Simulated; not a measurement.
## AlCo (Pm-3m): relaxation for a chemical potential

A reference phase for chemical potentials: AlCo (Pm-3m).

Method: plane-wave PAW DFT, r2SCAN; relaxation of a reference phase for chemical potentials; PAW set soft_1.

## (1) Set-up

The structure is cubic, space group Pm-3m (No. 221). The conventional cell has a = 2.819 Å, b = 2.819 Å, c = 2.819 Å, α = 90.00°, β = 90.00°, γ = 90.00°. Nearest to Al lie 8 Co at 2.44 Å. Co has 8 Al at 2.44 Å nearest. Farther neighbours are not listed.

## (2) Reference phase

Cell and atoms are relaxed together, until forces and stress fall under their thresholds.

Contents of r2scan/input.yaml:

```yaml
crystal:
  lattice:
    - [2.8194032, 0.0, 0.0]
    - [0.0, 2.8194032, 0.0]
    - [0.0, 0.0, 2.8194032]
  atoms:
    - { symbol: Al, position: [0.0, 0.0, 0.0] }
    - { symbol: Co, position: [0.5, 0.5, 0.5] }
basis:
  ecutwfc: 500
  xc_grid: 2
hamiltonian:
  xc: r2scan
  pseudopotentials: { kind: paw, paw: { folder: soft_1 } }
kpoints:
  mp_grid: { grid: [14, 14, 14] }
scf:
  occupations: { method: fermi_dirac, width: 0.05 }
  max_iter: 150
output:
  forces: true
  stress: true
relax:
  f_tol: 0.01
  max_steps: 60
  cell: {}
checkpoint:
  write: "../r2scan.run"
  compress: false
  write_wavefunctions: false
  write_every: 100000
```

On the command line:

```
> dft run input.yaml --threads 4 --pin off --max-ram 6594MiB --backend cpu --events-out ev --progress --plain --runs-dir out
```

Numbers of over 12 decimals in the logs are rounded to 6 here.

Log:

```text
[... repeated set-up lines and file paths are left out, and long positions are rounded to six places ...]
Engine: dft, aarch64-unknown-linux-gnu
Pseudopotentials: kind: paw
Pseudopotential: Al, paw, valence charge 3, recommended cutoff 500 eV (meta_gga), soft_1/Al.paw
Pseudopotential: Co, paw, valence charge 17, recommended cutoff 500 eV (meta_gga), soft_1/Co.paw
Functional definition: r2SCAN
  parameter k0 = 0.174
  parameter k1 = 0.065
  parameter a1 = 4.9479
  exchange = r2scan_x(k0 = k0, k1 = k1, a1 = a1)
  correlation = r2scan_c
Crystal: 2 atoms, lattice volume = 22.412 Å³
Basis set: ecut = 500 eV, 587 PW (Γ), exchange–correlation on 48×48×48 points (8 copies of the dense FFT grid, shifted against one another)
Bands: 14, of which v1, the nominal top of the filled ones, is band 10 counted from 1 (9 counted from 0)
Symmetry: 48 space group operations
Space group: Pm-3m (ITA 221), of the structure as read, at distance tolerance 2.8e-5 Å
k-points: 120 of 2744
Non-local potential: Al, projectors of the file, l = 0: 2, l = 1: 2, l = 2: 1
Non-local potential: Co, projectors of the file, l = 0: 3, l = 1: 2, l = 2: 3, l = 3: 1
PAW form: soft (Blöchl's): semilocal exchange-correlation on the pseudo side does not see the compensation charge
PAW frozen core: Al, regenerated for the run's functional (the file was generated under x = pbe(κ = 0.804, μ = 0.219515), c = pbe(β = 0.066725))
PAW frozen core: Co, regenerated for the run's functional (the file was generated under x = pbe(κ = 0.804, μ = 0.219515), c = pbe(β = 0.066725))
PAW one-centre angular grid: Al, 302 points (default); XC on 160 Gauss nodes
PAW one-centre angular grid: Co, 590 points (default); XC on 160 Gauss nodes
Initial density: superposition of atomic densities (chi_scale 0.1, normalization cell, long waves kept (reshape's long-wave potential 0.00 eV rms))
Initial wavefunctions: pseudopotential atomic-orbital guess
Functional: x = r2scan, c = r2scan; τ floored in thin density (d = 2e-4 eV/Å³)
SCF iter   1: F=—  HF=-5673.033356 eV  |F-HF|=—  |Δ(HF+E_count)|=         —  Δρ=9.61e-2  dr2=1.69e0  dr2_τ=7.76e-2  ethr=3.10e-3  ⟨swp⟩=4.5  Hψ=7916  notcnv=0
preconditioner: auto → none  [metal: Δε(μ)=0.030 eV  Ē_g=9.275 eV  σ=0.050 eV  W_gap=0.15  n_scr=6 (ndim 8)  ℏωp=27.2 eV  f_vac=0.000  D(μ)=0.67/eV (n_scr^D=6)  sad-step TF]
SCF iter   2: F=—  HF=-5673.167726 eV  |F-HF|=—  |Δ(HF+E_count)|=   1.34e-1  Δρ=5.24e-2  dr2=3.47e-1  dr2_τ=6.41e-3  ethr=3.10e-3  ⟨swp⟩=2.7  Hψ=3816  notcnv=0  defer=4
SCF iter   3: F=—  HF=-5673.099950 eV  |F-HF|=—  |Δ(HF+E_count)|=   6.78e-2  Δρ=5.56e-2  dr2=5.36e-1  dr2_τ=3.63e-3  ethr=1.73e-3  ⟨swp⟩=2.7  Hψ=3338  notcnv=0  defer=4
SCF iter   4: F=—  HF=-5673.023751 eV  |F-HF|=—  |Δ(HF+E_count)|=   7.62e-2  Δρ=1.92e-2  dr2=5.09e-2  dr2_τ=3.15e-4  ethr=1.73e-3  ⟨swp⟩=2.0  Hψ=3009  notcnv=0  defer=4
SCF iter   5: F=—  HF=-5673.029590 eV  |F-HF|=—  |Δ(HF+E_count)|=   5.84e-3  Δρ=8.32e-3  dr2=1.09e-2  dr2_τ=9.26e-5  ethr=2.55e-4  ⟨swp⟩=2.6  Hψ=2640  notcnv=0  defer=4
SCF iter   6: F=—  HF=-5673.028727 eV  |F-HF|=—  |Δ(HF+E_count)|=   8.64e-4  Δρ=4.88e-4  dr2=2.23e-5  dr2_τ=1.07e-6  ethr=5.44e-5  ⟨swp⟩=2.5  Hψ=2437  notcnv=0  defer=4
SCF iter   7: F=—  HF=-5673.028749 eV  |F-HF|=—  |Δ(HF+E_count)|=   2.25e-5  Δρ=1.52e-4  dr2=2.75e-6  dr2_τ=5.53e-8  ethr=1.11e-7  ⟨swp⟩=2.1  Hψ=2870  notcnv=0  defer=4
SCF iter   8: F=-5673.028750 eV  HF=-5673.028750 eV  |F-HF|=2.34e-8  |Δ(HF+E_count)|=   5.05e-7  Δρ=1.34e-5  dr2=4.62e-8  dr2_τ=1.43e-9  ethr=5.00e-10  ⟨swp⟩=3.0  Hψ=7190  notcnv=0
SCF 1 converged in 8 iterations: F = -5673.028750 eV  dr2 = 4.62e-8
  greatest PAW one-centre occupation: 1.001 electrons in one spin orbital (limit 2), on the Co atom at site 1 (counted from 0), in its partial waves of l = 1
relax step   1: F+E_penalty+E_count = -5673.02874952 eV  Δ(F+E_penalty+E_count) = +0.000e0 eV  max|allowed force component| = 1.892e-29 eV/Å  Δτ_max = 0.0000 Å  P = +0.597 GPa  Ω = 22.412 Å³  (8 SCF iters, dr2 threshold 1.00e-7 eV, accepted)
[... the SCF cycles and remarks between the steps are left out from here to the last step ...]
relax step   2: F+E_penalty+E_count = -5673.02883776 eV  Δ(F+E_penalty+E_count) = -8.824e-5 eV  max|allowed force component| = 5.243e-30 eV/Å  Δτ_max = 0.0000 Å  P = +0.256 GPa  Ω = 22.450 Å³  energy of the carried Pulay correction = -1.286e-5 eV  (4 SCF iters, dr2 threshold 2.00e-7 eV, accepted)
relax step   3: F+E_penalty+E_count = -5673.02885103 eV  Δ(F+E_penalty+E_count) = -1.327e-5 eV  max|allowed force component| = 3.238e-30 eV/Å  Δτ_max = 0.0000 Å  P = +0.001 GPa  Ω = 22.478 Å³  energy of the carried Pulay correction = -2.252e-5 eV  (4 SCF iters, dr2 threshold 1.64e-7 eV, accepted)
Initial wavefunctions: pseudopotential atomic-orbital guess (no wavefunctions were taken with the density)
iter 1 solved again at ethr=9.62e-9 eV; its pass at ethr=3.10e-3 eV (dr2=1.92e-6 eV) is discarded
SCF iter   1: F=—  HF=-5673.028873 eV  |F-HF|=—  |Δ(HF+E_count)|=         —  Δρ=1.33e-5  dr2=2.24e-8  dr2_τ=1.95e-9  ethr=9.62e-9  ⟨swp⟩=3.0  Hψ=13133  notcnv=0
SCF iter   2: F=—  HF=-5673.028873 eV  |F-HF|=—  |Δ(HF+E_count)|=   1.43e-8  Δρ=2.16e-5  dr2=6.58e-8  dr2_τ=5.94e-10  ethr=1.12e-10  ⟨swp⟩=2.0  Hψ=2882  notcnv=0
SCF iter   3: F=—  HF=-5673.028873 eV  |F-HF|=—  |Δ(HF+E_count)|=   1.22e-9  Δρ=1.97e-5  dr2=6.37e-8  dr2_τ=5.80e-10  ethr=1.12e-10  ⟨swp⟩=2.5  Hψ=2847  notcnv=0
SCF iter   4: F=—  HF=-5673.028873 eV  |F-HF|=—  |Δ(HF+E_count)|=   6.51e-9  Δρ=2.52e-6  dr2=1.04e-9  dr2_τ=2.28e-11  ethr=1.12e-10  ⟨swp⟩=2.1  Hψ=2262  notcnv=0
SCF iter   5: F=—  HF=-5673.028873 eV  |F-HF|=—  |Δ(HF+E_count)|=  1.27e-11  Δρ=3.80e-7  dr2=2.62e-11  dr2_τ=6.90e-13  ethr=5.19e-12  ⟨swp⟩=2.2  Hψ=2493  notcnv=0
SCF iter   6: F=-5673.028873 eV  HF=-5673.028873 eV  |F-HF|=9.09e-13  |Δ(HF+E_count)|=  1.82e-12  Δρ=8.69e-8  dr2=1.23e-12  dr2_τ=2.10e-14  ethr=1.00e-12  ⟨swp⟩=5.0  Hψ=6658  notcnv=0
SCF 4 converged in 6 iterations: F = -5673.028873 eV  dr2 = 1.23e-12
relax step   4: F+E_penalty+E_count = -5673.02887255 eV  Δ(F+E_penalty+E_count) = -2.153e-5 eV  max|allowed force component| = 5.276e-30 eV/Å  Δτ_max = 0.0000 Å  P = +0.002 GPa  Ω = 22.478 Å³  stress off target by 2.46e-3 GPa  SCF on the basis re-selected at this cell (its energy is not comparable with the rows above)  (6 SCF iters)
basis re-selected at this cell: Δ(F+E_penalty+E_count) = -2.153e-5 eV, ΔP = +0.001 GPa vs the last step (what re-selecting the basis moved, of the pressure what is left beyond the Pulay correction that the steps carried, after the strain that the cell walked [...]
SCF converged after 6 iterations
Free energy (F): -5673.028873 eV
Harris-Foulkes:  -5673.028873 eV  (|F-HF|=9.09e-13)
Internal energy: -5673.023333 eV  (E = F + TS)
E sigma→0 (E₀):  -5673.026103 eV
Entropy (-TS):   -0.005540 eV (-2.770 meV/atom)
Fermi energy:    14.929416 eV
--- Per-component energies (eV) ---
  E_band       = -299.930355
  E_kinetic    = 322.831918
  E_local      = -3459.562272  (includes V_loc(G=0)·N_el)
  E_nonlocal   = 451.178307
  E_hartree    = 1567.548392
  E_xc         = -123.839655
  E_vxc        = -163.655555  (∫ρ·V_xc dr)
  E_paw        = -2065.122223  (= ΣΔE_a)
  E_vpaw       = -597.026712  (= ΣTr[D̂ρ^β])
  E_aug_tail   = -0.000078  (compensation charges beyond the density's cutoff)
  E_vtau       = 11.207332  (kinetic-family band-sum trace: ∫τ·v_τ [+ j·A + Jᵃ·Aᵃ] dr)
  E_ewald      = -2365.702408
  E_core_change = -0.355313  (= ΣΔE_core)
  E_smearing   = -0.005540  (= −TS)
  E_closure    = 0.000000  (closes the sum)
  Σ components = -5673.028873   (vs F -5673.028873, Δ=0.00e0)
--- Forces (eV/Å), atoms counted from 1 ---
  atom   1  Al    -0.00000000     0.00000000    -0.00000000
  atom   2  Co    -0.00000000    -0.00000000     0.00000000
  max |Σ_I F_I| component: 1.05e-29 eV/Å
--- Stress (GPa, compression-positive) ---
        0.002461       0.000000      -0.000000
        0.000000       0.002461      -0.000000
       -0.000000      -0.000000       0.002461
  P = ⅓ Tr σ = 0.0025 GPa (0.025 kbar)
--- Relaxed structure (3 steps of the walk, 3 accepted, 1 SCFs on fresh bases) ---
  F+E_penalty+E_count = -5673.02887255 eV   max|allowed force component| = 5.276e-30 eV/Å   (the final SCF, on the basis selected at the relaxed cell)
  cell:  # Å, volume = 22.4783 Å³
    - [2.822199, 0, 0]
    - [0, 2.822199, 0]
    - [0, 0, 2.822199]
  atoms:
    - { symbol: Al, position: [0, 0, 0] }
    - { symbol: Co, position: [0.5, 0.5, 0.5] }
```

Wall time 5.6 s (4 threads of Arm Neoverse V1, shared host); peak memory 0.37 GiB; 20 s of CPU time.

This run has no spin polarisation, although Co can carry a moment.

Little changed from the start: no atom moved by 0.005 Å and no cell edge by 0.1 %.

This step gave:

```yaml
energy_per_atom_on_the_program_s_zero: -2836.5131 eV
```

## (3) Summary of results

| Quantity | Value |
| --- | --- |
| formation energy from Al (fcc) and Co (hcp) | -0.542 eV/atom |
| volume per atom, start and end | 11.21 and 11.24 Å³ |
| cell vectors at the end, lengths | 2.822, 2.822, 2.822 Å |

What this shows: The energy per atom is on the program's own zero and has a meaning only in differences between runs alike.

[Logs are printed without paths, hosts, clocks, repeated set-up lines and the standing remarks that a program may print on its own settings, such as how far it seeks lower states.]

[Elemental Th, Pa, Ac and Ra were run at their measured lattice, without relaxation.]

[Hosts, paths, dates, database ids (printed as entryN), source tags and the programs' standing remarks are cut or masked in the printed files.]
